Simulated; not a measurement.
## CdS: band edges, effective masses and transport

Wanted: the gap, valleys, effective masses and constant-relaxation-time transport of CdS.

Main program and level: unnamed code; DFT LDA, scalar-relativistic, plane waves, PAW; PAW set soft_1.

### Step 1. Starting point

The structure is cubic, space group F-43m (No. 216). The conventional cell has a = 5.833 Å, b = 5.833 Å, c = 5.833 Å, α = 90.00°, β = 90.00°, γ = 90.00°. Nearest to Cd lie 4 S at 2.53 Å. Nearest to S lie 4 Cd at 2.53 Å. Farther neighbours and most contacts between anions are not listed.

### Step 2. A first look on a coarse mesh

A coarse mesh with broad smearing shows cheaply whether there is a gap and how far the cell is from rest. The later settings follow from it.

Input file input.yaml:

```yaml
crystal:
  lattice:
    - [0.0, 2.9165, 2.9165]
    - [2.9165, 0.0, 2.9165]
    - [2.9165, 2.9165, 0.0]
  atoms:
    - { symbol: Cd, position: [0.0, 0.0, 0.0] }
    - { symbol: S, position: [0.75, 0.75, 0.75] }
kpoints:
  mp_grid: { grid: [6, 6, 6] }
hamiltonian:
  xc: lda
  pseudopotentials: { kind: paw, paw: { folder: soft_1 }, xc_functional: pbe }
scf:
  occupations: { method: gaussian, width: 0.1 }
output:
  forces: true
  stress: true
  eigenvalues: true
```

Command:

```
> dft run input.yaml --threads 4 --pin off --max-ram 10240MiB --backend cpu --events-out ev --progress --plain --runs-dir out
```

Numbers of over 12 decimals in the logs are rounded to 6 here.

Log:

```text
Engine: dft, aarch64-unknown-linux-gnu
Pseudopotentials: kind: paw
Pseudopotential: Cd, paw, valence charge 20, recommended cutoff 420 eV (normal), soft_1/Cd.paw
Pseudopotential: S, paw, valence charge 6, recommended cutoff 420 eV (normal), soft_1/S.paw
Functional definition: SPW92
  exchange = slater_x
  correlation = pw_c
Crystal: 2 atoms, lattice volume = 49.615 Å³
Basis set: ecut = 420 eV, 941 PW (Γ)
Bands: 17, of which v1, the nominal top of the filled ones, is band 13 counted from 1 (12 counted from 0)
Symmetry: 24 space group operations
Space group: F-43m (ITA 216), of the structure as read, at distance tolerance 3.7e-5 Å
k-points: 16 of 216 (time reversal used)
Non-local potential: Cd, projectors of the file, l = 0: 3, l = 1: 2, l = 2: 2, l = 3: 1
Non-local potential: S, projectors of the file, l = 0: 2, l = 1: 2, l = 2: 1
PAW form: soft (Blöchl's): semilocal exchange-correlation on the pseudo side does not see the compensation charge
PAW frozen core: Cd, regenerated for the run's functional, and the local potential with it (the file was generated under x = pbe(κ = 0.804, μ = 0.219515), c = pbe(β = 0.066725))
PAW frozen core: S, regenerated for the run's functional, and the local potential with it (the file was generated under x = pbe(κ = 0.804, μ = 0.219515), c = pbe(β = 0.066725))
PAW one-centre angular grid: Cd, 590 points (default); XC on 64 Gauss nodes
PAW one-centre angular grid: S, 110 points (default); XC on 64 Gauss nodes
Initial density: superposition of atomic densities (chi_scale 0.1, normalization cell, long waves kept (reshape's long-wave potential 0.00 eV rms))
Initial wavefunctions: pseudopotential atomic-orbital guess
Functional: x = slater, c = lda
SCF iter   1: F=—  HF=-8988.747100 eV  |F-HF|=—  |Δ(HF+E_count)|=         —  Δρ=2.31e-2  dr2=2.18e-1  ethr=3.10e-3  ⟨swp⟩=6.1  Hψ=1494  notcnv=0
preconditioner: auto → none  [insulator: Δε(μ)=1.090 eV  Ē_g=12.407 eV  σ=0.100 eV  W_gap=1.00  n_scr=14 (ndim 8)  ℏωp=22.4 eV  f_vac=0.063  D(μ)=0.00/eV (n_scr^D=0)  ε∞_Penn≈4.2]
SCF iter   2: F=—  HF=-8988.688203 eV  |F-HF|=—  |Δ(HF+E_count)|=   5.89e-2  Δρ=1.03e-2  dr2=2.66e-2  ethr=8.40e-4  ⟨swp⟩=2.5  Hψ=593  notcnv=0
SCF iter   3: F=—  HF=-8988.684237 eV  |F-HF|=—  |Δ(HF+E_count)|=   3.97e-3  Δρ=3.92e-3  dr2=3.86e-3  ethr=1.02e-4  ⟨swp⟩=2.0  Hψ=461  notcnv=0
SCF iter   4: F=—  HF=-8988.683853 eV  |F-HF|=—  |Δ(HF+E_count)|=   3.84e-4  Δρ=6.13e-4  dr2=2.05e-4  ethr=1.48e-5  ⟨swp⟩=2.9  Hψ=472  notcnv=0
SCF iter   5: F=—  HF=-8988.683783 eV  |F-HF|=—  |Δ(HF+E_count)|=   7.01e-5  Δρ=1.74e-4  dr2=7.43e-6  ethr=7.89e-7  ⟨swp⟩=2.2  Hψ=415  notcnv=0
SCF iter   6: F=—  HF=-8988.683792 eV  |F-HF|=—  |Δ(HF+E_count)|=   9.31e-6  Δρ=2.31e-5  dr2=1.08e-7  ethr=2.86e-8  ⟨swp⟩=2.6  Hψ=487  notcnv=0
SCF iter   7: F=-8988.683792 eV  HF=-8988.683792 eV  |F-HF|=9.46e-11  |Δ(HF+E_count)|=   3.65e-8  Δρ=2.64e-6  dr2=1.67e-9  ethr=3.85e-10  ⟨swp⟩=5.9  Hψ=1204  notcnv=0
SCF 1 converged in 7 iterations: F = -8988.683792 eV  dr2 = 1.67e-9
  greatest PAW one-centre occupation: 1.001 electrons in one spin orbital (limit 2), on the Cd atom at site 0 (counted from 0), in its partial waves of l = 0
SCF converged after 7 iterations
Free energy (F): -8988.683792 eV
Harris-Foulkes:  -8988.683792 eV  (|F-HF|=9.46e-11)
Internal energy: -8988.683792 eV  (E = F + TS)
E sigma→0 (E₀):  -8988.683792 eV
Fermi energy:    7.066193 eV
--- Per-component energies (eV) ---
  E_band       = -513.728184
  E_kinetic    = 546.495459
  E_local      = -4044.858337  (includes V_loc(G=0)·N_el)
  E_nonlocal   = 162.692197
  E_hartree    = 1834.433180
  E_xc         = -243.655424
  E_vxc        = -278.788547  (∫ρ·V_xc dr)
  E_paw        = -4539.729620  (= ΣΔE_a)
  E_vpaw       = -568.135996  (= ΣTr[D̂ρ^β])
  E_aug_tail   = 0.000285  (compensation charges beyond the density's cutoff)
  E_ewald      = -2704.981299
  E_core_change = 0.919767  (= ΣΔE_core)
  E_smearing   = -0.000000  (= −TS)
  E_closure    = 0.000000  (closes the sum)
  Σ components = -8988.683792   (vs F -8988.683792, Δ=0.00e0)
--- Forces (eV/Å), atoms counted from 1 ---
  atom   1  Cd    -0.00000000     0.00000000    -0.00000000
  atom   2  S      0.00000000    -0.00000000    -0.00000000
  max |Σ_I F_I| component: 8.33e-17 eV/Å
--- Stress (GPa, compression-positive) ---
       -2.438537       0.000000      -0.000000
        0.000000      -2.438537       0.000000
       -0.000000       0.000000      -2.438537
  P = ⅓ Tr σ = -2.4385 GPa (-24.385 kbar)
--- Band table (eV; the first three rows and the last of 16) ---
  k-point 0: bands = [... 9 lower, -0.6451, 6.6289, 6.6289, 6.6289, 7.4911, 12.9636, 12.9636, 12.9636]
  k-point 1: bands = [... 9 lower, -0.6461, 5.0428, 6.4185, 6.4185, 8.7111, 12.6001, 13.2830, 13.2830]
  k-point 2: bands = [... 9 lower, -0.6287, 3.1292, 6.0372, 6.0372, 9.3577, 13.1086, 13.5198, 13.5198]
  k-point 15: bands = [... 9 lower, -0.0514, 2.6054, 4.3930, 4.4651, 11.1363, 11.5514, 14.5815, 14.7506]
```

Run time: 1.1 s. Hardware: 4 threads of Arm Neoverse V1, shared host; peak memory 0.28 GiB; 2.1 s of CPU time.

This step gave:

| Property | Result |
| --- | --- |
| free energy | -8988.6838 eV |
| pressure | -2.439 GPa |
| energy per atom | -4494.3419 eV |
| volume per atom | 24.81 Å³/atom |
| VBM k | 0, 0, 0 |
| CBM k | 0, 0, 0 |
| gap on the ground-state mesh | 0.8622 eV |
| direct gap on the ground-state mesh | 0.8622 eV |

The cell starts stretched (-2.4 GPa), and the mesh shows a gap of 0.86 eV.

### Step 3. Relaxation

Gaps and masses hang on the geometry, which is therefore relaxed at this level first.

input.yaml, the sections that differ from step 2:

```yaml
kpoints:
  mp_grid: { grid: [8, 8, 8] }
scf:
  occupations: { method: gaussian, width: 0.02 }
output:
  forces: true
  stress: true
  eigenvalues: true
  write_density: true
  write_potential: true
  elf: true
  volumetric_format: npy
relax:
  adjacent_minimum: "off"
  f_tol: 0.005
  max_steps: 80
  cell: { stress_tol: 0.05 }
# crystal, hamiltonian: as in step 2
```

Log:

```text
[...]
Crystal: 2 atoms, lattice volume = 49.615 Å³
Basis set: ecut = 420 eV, 941 PW (Γ)
Bands: 17, of which v1, the nominal top of the filled ones, is band 13 counted from 1 (12 counted from 0)
Symmetry: 24 space group operations
[...]
k-points: 29 of 512 (time reversal used)
[...]
SCF iter   1: F=—  HF=-8988.749621 eV  |F-HF|=—  |Δ(HF+E_count)|=         —  Δρ=2.31e-2  dr2=2.17e-1  ethr=3.10e-3  ⟨swp⟩=5.8  Hψ=2742  notcnv=0
[...]
SCF iter   7: F=-8988.686626 eV  HF=-8988.686626 eV  |F-HF|=1.46e-10  |Δ(HF+E_count)|=   2.70e-8  Δρ=2.42e-6  dr2=1.32e-9  ethr=3.85e-10  ⟨swp⟩=8.8  Hψ=3031  notcnv=0
SCF 1 converged in 7 iterations: F = -8988.686626 eV  dr2 = 1.32e-9
[...]
relax step   1: F+E_penalty+E_count = -8988.68662551 eV  Δ(F+E_penalty+E_count) = +0.000e0 eV  max|allowed force component| = 1.665e-16 eV/Å  Δτ_max = 0.0000 Å  P = -2.446 GPa  Ω = 49.615 Å³  (7 SCF iters, dr2 threshold 1.00e-7 eV, accepted)
Crystal: 2 atoms, lattice volume = 47.698 Å³
[...]
iter 1 solved again at ethr=4.75e-6 eV; its pass at ethr=3.10e-3 eV (dr2=1.23e-3 eV) is discarded
[...]
SCF iter   6: F=-8988.702085 eV  HF=-8988.702085 eV  |F-HF|=8.66e-10  |Δ(HF+E_count)|=   6.85e-8  Δρ=2.06e-6  dr2=2.48e-9  ethr=7.69e-10  ⟨swp⟩=9.4  Hψ=3179  notcnv=0
SCF 2 converged in 6 iterations: F = -8988.702085 eV  dr2 = 2.48e-9
relax step   2: F+E_penalty+E_count = -8988.70208499 eV  Δ(F+E_penalty+E_count) = -1.546e-2 eV  max|allowed force component| = 5.204e-17 eV/Å  Δτ_max = 0.0000 Å  P = +0.003 GPa  Ω = 47.698 Å³  energy of the carried Pulay correction = +2.909e-4 eV  (6 SCF iters, dr2 threshold 2.00e-7 eV, accepted)
[...]
SCF iter   6: F=-8988.701796 eV  HF=-8988.701796 eV  |F-HF|=0.00e0  |Δ(HF+E_count)|=  1.09e-11  Δρ=8.46e-8  dr2=1.09e-12  ethr=1.00e-12  ⟨swp⟩=5.9  Hψ=2136  notcnv=0
SCF 3 converged in 6 iterations: F = -8988.701796 eV  dr2 = 1.09e-12
relax step   3: F+E_penalty+E_count = -8988.70179638 eV  Δ(F+E_penalty+E_count) = +2.886e-4 eV  max|allowed force component| = 4.308e-17 eV/Å  Δτ_max = 0.0000 Å  P = +0.002 GPa  Ω = 47.698 Å³  stress off target by 2.18e-3 GPa  SCF on the basis re-selected at this cell (its energy is not comparable with the rows above)  (6 SCF iters)
basis re-selected at this cell: Δ(F+E_penalty+E_count) = +2.886e-4 eV, ΔP = -0.001 GPa vs the last step (what re-selecting the basis moved, of the pressure what is left beyond the Pulay correction that the steps carried, after the strain that the cell walked since its last selection, with what the two solves' SCF thresholds leave and, on support functions, any second-order correction that the steps lacked; it is no m [...]
SCF converged after 6 iterations
Free energy (F): -8988.701796 eV
[...]
Internal energy: -8988.701796 eV  (E = F + TS)
E sigma→0 (E₀):  -8988.701796 eV
Fermi energy:    7.673653 eV
[...]
--- Stress (GPa, compression-positive) ---
        0.002181      -0.000000      -0.000000
       -0.000000       0.002181      -0.000000
       -0.000000       0.000000       0.002181
  P = ⅓ Tr σ = 0.0022 GPa (0.022 kbar)
--- Band table (eV; the first three rows and the last of 29) ---
  k-point 0: bands = [... 9 lower, -0.1744, 7.2000, 7.2000, 7.2000, 8.1468, 13.5226, 13.5226, 13.5226]
  k-point 1: bands = [... 9 lower, -0.1759, 6.0841, 7.0649, 7.0649, 9.0414, 13.2594, 13.7333, 13.7333]
  k-point 2: bands = [... 9 lower, -0.1703, 4.5298, 6.7621, 6.7621, 9.8212, 13.2923, 14.0569, 14.0569]
  k-point 28: bands = [... 9 lower, 0.5327, 2.9970, 4.6843, 4.8158, 12.4260, 12.6233, 14.2655, 14.9824]
--- Relaxed structure (2 steps of the walk, 2 accepted, 1 SCFs on fresh bases) ---
  F+E_penalty+E_count = -8988.70179638 eV   max|allowed force component| = 4.308e-17 eV/Å   (the final SCF, on the basis selected at the relaxed cell)
  cell:  # Å, volume = 47.6979 Å³
    - [0, 2.878434, 2.878434]
    - [2.878434, 0, 2.878434]
    - [2.878434, 2.878434, 0]
  atoms:
    - { symbol: Cd, position: [0, 0, 0] }
    - { symbol: S, position: [0.75, 0.75, 0.75] }
```

Run time: 2.4 s. Hardware: 4 threads; peak memory 0.33 GiB; 8.4 s of CPU time.

Relaxation path:

```tsv
step	energy less that of the first step (eV)	largest force component (eV/Å)	pressure (GPa)	volume (Å³)
1	0.0000	0.0000	-2.45	49.62
2	-0.0155	0.0000	0.00	47.70
3*	-0.0152	0.0000	0.00	47.70
```

Relaxation steps marked * repeat the geometry before them on a plane-wave basis chosen anew for their cell, so energy and pressure can jump there.

Forces are held to the 24 operations that the run works with; a distortion that breaks them can't arise in this run.

```tsv
conventional cell, symmetrised	before	after	change
a (Å)	5.833	5.757	-1.3 %
b (Å)	5.833	5.757	-1.3 %
c (Å)	5.833	5.757	-1.3 %
volume (Å³/atom)	24.81	23.85	-3.9 %
```

The relaxed structure:

```xyz
2
Lattice="0.0000 2.8784 2.8784 2.8784 0.0000 2.8784 2.8784 2.8784 0.0000" Properties=species:S:1:pos:R:3 pbc="T T T"
Cd    0.0000    0.0000    0.0000
S     4.3177    4.3177    4.3177
```

This step gave:

```yaml
free_energy: -8988.7018 eV
pressure: 0.002181 GPa
energy_per_atom: -4494.3509 eV
volume_per_atom: 23.85 Å³/atom
gap_on_the_ground_state_mesh: 0.9467 eV
direct_gap_on_the_ground_state_mesh: 0.9467 eV
```

Valence density in the ac plane of a cell with a along [110], b along [-110] and c along [001] of the cube at fractional y = 0.000, with atoms of Cd and S within 0.2 Å of it. It is the smooth field of the valence electrons, not physical close to the nuclei.

Ten steps, logarithmic in the rise over the least value, from '0' (0 e/Å³) to '9' (23 e/Å³), each cell a mean:
```
97410000147986210001268
65210000125664100000146
32100000012321000000012
10000000000100000000000
00000000000000000000000
00000000000000000000000
00000000000000000000000
00000000000000000000000
00001111000000011111000
00012332100000122322100
00123333210000133333100
00123223210001233133210
11133333311111233233211
43223333223442233333224
86322222236875222222257
98511111258996311111369
```
Columns run along a (8.1 Å), rows up along c (5.8 Å), edges of the conventional cell, whose origin can differ from the input's. Atoms in or near the plane, at fractional coordinates: Cd at (0.50, 0.00), Cd at (0.00, 0.00), S at (0.75, 0.25), S at (0.25, 0.25).

Electrostatic potential energy in the ac plane of a cell with a along [110], b along [-110] and c along [001] of the cube at fractional y = 0.000, with atoms of Cd and S within 0.2 Å of it. With pseudopotentials it is smooth inside the atoms' cores, unlike the true potential.

Ten even steps from '0' (-32 eV) to '9' (13 eV), each cell a mean:
```
12489999842113699999631
34689999864335799999753
67899999987668999999986
99999999999999999999999
99999999999999999999999
99999999999999999999999
99999999999999999999999
99999999999999999999999
99999999999999999899999
99997557999999986568999
99972002799999850005899
99960110699999830103899
88861001688888830003888
45775115775446863136864
23588778853224788788742
02479999742013689998631
```
Columns run along a (8.1 Å; values clipped at the 3rd and 97th percentile), rows up along c (5.8 Å), edges of the conventional cell, whose origin can differ from the input's. Atoms in or near the plane, at fractional coordinates: Cd at (0.50, 0.00), Cd at (0.00, 0.00), S at (0.75, 0.25), S at (0.25, 0.25).

ELF in the ac plane of a cell with a along [110], b along [-110] and c along [001] of the cube at fractional y = 0.000, with atoms of Cd and S within 0.2 Å of it. It is the smooth field of the valence electrons, not physical close to the nuclei.

Ten even steps from '0' (0.01) to '9' (0.90), each cell a mean:
```
85321221235874211211247
43211001123443210001234
22110000112222100000122
11100000011111000000011
00000000000000000000000
00000000000000000000000
00000110000000000100000
00012332100000023332000
00146776410000357775300
01478998741002588988520
02688558852014787578731
12696116962114883038841
12587238842113795259721
32269889622332488788423
64237887324653258885235
96323553236984225652248
```
Columns run along a (8.1 Å), rows up along c (5.8 Å), edges of the conventional cell, whose origin can differ from the input's. Atoms in or near the plane, at fractional coordinates: Cd at (0.50, 0.00), Cd at (0.00, 0.00), S at (0.75, 0.25), S at (0.25, 0.25).

### Step 4. Tight relaxation

The runs that follow take small differences, which need a base closer to rest than an ordinary relaxation gives.

input.yaml, the sections that differ from step 3:

```yaml
crystal:
  lattice:
    - [0.0, 2.8784341537, 2.8784341537]
    - [2.8784341537, 0.0, 2.8784341537]
    - [2.8784341537, 2.8784341537, 0.0]
  atoms:
    - { symbol: Cd, position: [0.0, 0.0, 0.0] }
    - { symbol: S, position: [0.75, 0.75, 0.75] }
scf:
  occupations: { method: fixed }
output:
  forces: true
  stress: true
  eigenvalues: true
relax:
  adjacent_minimum: "off"
  f_tol: 0.001
  max_steps: 60
  cell: { stress_tol: 0.01 }
# kpoints, hamiltonian: as in step 3
```

Log:

```text
[...]
Crystal: 2 atoms, lattice volume = 47.698 Å³
Basis set: ecut = 420 eV, 941 PW (Γ)
Bands: 17, of which v1, the nominal top of the filled ones, is band 13 counted from 1 (12 counted from 0)
Symmetry: 24 space group operations
[...]
k-points: 29 of 512 (time reversal used)
[...]
k-point 28: bands = [... 9 lower, 0.5327, 2.9970, 4.6843, 4.8158, 12.4260, 12.6233, 14.2655, 14.9824]
--- Relaxed structure (1 steps of the walk, 1 accepted, 1 SCFs on fresh bases) ---
[...]
cell:  # Å, volume = 47.6979 Å³
    - [0.0, 2.8784341537, 2.8784341537]
    - [2.8784341537, 0.0, 2.8784341537]
    - [2.8784341537, 2.8784341537, 0.0]
  atoms:
    - { symbol: Cd, position: [0.0, 0.0, 0.0] }
    - { symbol: S, position: [0.75, 0.75, 0.75] }
[key lines of the parts left out:]
SCF converged after 7 iterations
Free energy (F): -8988.701796 eV
Fermi energy:    7.200048 eV
P = ⅓ Tr σ = 0.0022 GPa (0.022 kbar)
```

Wall time 1.6 s (4 threads); peak memory 0.32 GiB; 5.6 s of CPU time.

Little changed from the start: no atom moved by 0.005 Å and no cell edge by 0.1 %.

Numbers from this step:

* pressure: 0.002184 GPa

### Step 5. Band mesh and path

Transport needs the bands over the whole zone. They are solved at fixed density on 16×16×16 points, with empty bands.

input.yaml, the sections that differ from step 4:

```yaml
kpoints:
  mp_grid: { grid: [8, 8, 8] }
  band_path:
    path:
      - [[0.0, 0.0, 0.0], [-0.5, -0.5, 0.0], [-0.375, -0.375, 0.25]]
      - [[-0.375, 0.0, 0.375], [0.0, 0.0, 0.0], [0.0, 0.0, 0.5], [-0.5, -0.25, 0.25], [-0.5, -0.5, 0.0]]
    npoints: 8
scf:
  occupations: { method: gaussian, width: 0.01 }
  n_extra_bands: 8
output:
  eigenvalues: true
  boltztrap: { nscf_kmesh: [16, 16, 16] }
checkpoint:
  read: start.run
  write: ck
  compress: false
  write_wavefunctions: false
  write_every: 100000
# crystal, hamiltonian: as in step 4
# relax: removed
```

Log:

```text
[...]
Crystal: 2 atoms, lattice volume = 47.698 Å³
Basis set: ecut = 420 eV, 941 PW (Γ)
Bands: 21, of which v1, the nominal top of the filled ones, is band 13 counted from 1 (12 counted from 0)
Symmetry: 24 space group operations
[...]
k-points: 29 of 512 (time reversal used)
[...]
Stability of the state it starts from, as read at its close in the unpolarized treatment: not read negative (Ritz values of 1 − χ₀K, real part plus size of imaginary part, from 0.86 to 2.7, by its mixing steps under the symmetry group of the SCF that read it)
[...]
SCF iter   2: F=-8988.701796 eV  HF=-8988.701796 eV  |F-HF|=1.62e-9  |Δ(HF+E_count)|=   2.66e-8  Δρ=1.69e-6  dr2=1.66e-9  ethr=3.68e-12  ⟨swp⟩=5.3  Hψ=2036  notcnv=0
SCF 1 converged in 2 iterations: F = -8988.701796 eV  dr2 = 1.66e-9
[...]
NSCF: frozen V_eff on 50 k-points
[...]
SCF converged after 2 iterations
Free energy (F): -8988.701796 eV
[...]
Internal energy: -8988.701796 eV  (E = F + TS)
E sigma→0 (E₀):  -8988.701796 eV
Fermi energy:    7.673473 eV
[...]
--- Band table (eV; the first three rows and the last of 29) ---
  k-point 0: bands = [... 9 lower, -0.1743, 7.2000, 7.2000, 7.2000, 8.1468, 13.5226, 13.5226, 13.5226, ... 4 higher]
  k-point 1: bands = [... 9 lower, -0.1758, 6.0841, 7.0649, 7.0649, 9.0414, 13.2594, 13.7333, 13.7333, ... 4 higher]
  k-point 2: bands = [... 9 lower, -0.1702, 4.5298, 6.7621, 6.7621, 9.8212, 13.2923, 14.0569, 14.0569, ... 4 higher]
  k-point 28: bands = [... 9 lower, 0.5327, 2.9970, 4.6843, 4.8157, 12.4260, 12.6233, 14.2655, 14.9824, ... 4 higher]
```

It took 3.5 s on 4 threads; peak memory 0.33 GiB; 13 s of CPU time.

Numbers from this step:

```yaml
gap_on_the_ground_state_mesh: 0.9468 eV
direct_gap_on_the_ground_state_mesh: 0.9468 eV
```

The electronic bands at the labelled points (eV, zero at the Fermi level of the run; v1 is the highest filled band, c1 the lowest empty one):

```tsv
point	v3	v2	v1	c1	c2
Γ	-0.47	-0.47	-0.47	0.47	5.85
halfway	-2.93	-1.60	-1.60	2.98	4.12
X	-4.71	-2.54	-2.54	2.77	3.72
halfway	-4.70	-2.84	-2.43	3.09	4.05
U	-4.71	-3.25	-2.15	3.53	4.88
jump to K	-4.71	-3.25	-2.15	3.53	4.88
halfway	-3.41	-1.98	-0.94	3.03	5.44
Γ	-0.47	-0.47	-0.47	0.47	5.85
halfway	-3.14	-0.91	-0.91	2.15	5.62
L	-5.24	-1.30	-1.30	2.34	6.35
halfway	-4.92	-2.59	-1.82	3.80	5.11
W	-4.68	-2.99	-2.86	4.75	4.95
halfway	-4.69	-2.77	-2.70	3.52	4.25
X	-4.71	-2.54	-2.54	2.77	3.72
```

The electronic bands as a text plot (rows in eV, shown from -5.2 to 3.7 only):

```
    3.5 |            +   ++   ++                             +
    3.2 |     +++++    ++       +                    +        ++
    2.8 |          ++++                             +           +
    2.4 |    +                   ++          +++++++
    2.0 |                                   +
    1.7 |  ++                      ++      +
    1.3 |                                ++
    0.9 | +                          +  +
    0.5 |+                            ++
    0.2 |
   -0.2 |
   -0.6 |**                      ***********
   -0.9 | ***                   *  ***  *   ***
   -1.3 |    *                ** **            ******
   -1.7 |  ** **           ***     **    **         ***
   -2.1 |       **       **     *                    * *
   -2.4 |    *    *******     **           *          * *      **
   -2.8 |     **       **        **                    * ******
   -3.2 |                *****              *           **
   -3.6 |       **              *
   -3.9 |                     **             **
   -4.3 |         *         **
   -4.7 |          *********                   *       **********
   -5.1 |                                       *******
         Γ           X  U|K            Γ         L        W     X
```

The path shows a direct gap of 0.95 eV (valence top at Γ, conduction bottom at Γ).

[end of part 1 of 2]

[Launcher and loader lines and one remark on files are left out of these logs.]

[Logs are printed without paths, hosts, clocks, repeated set-up lines and the standing remarks that a program may print on its own settings, such as how far it seeks lower states.]

[Hosts, paths, dates, database ids (printed as entryN), source tags and the programs' standing remarks are cut or masked in the printed files.]
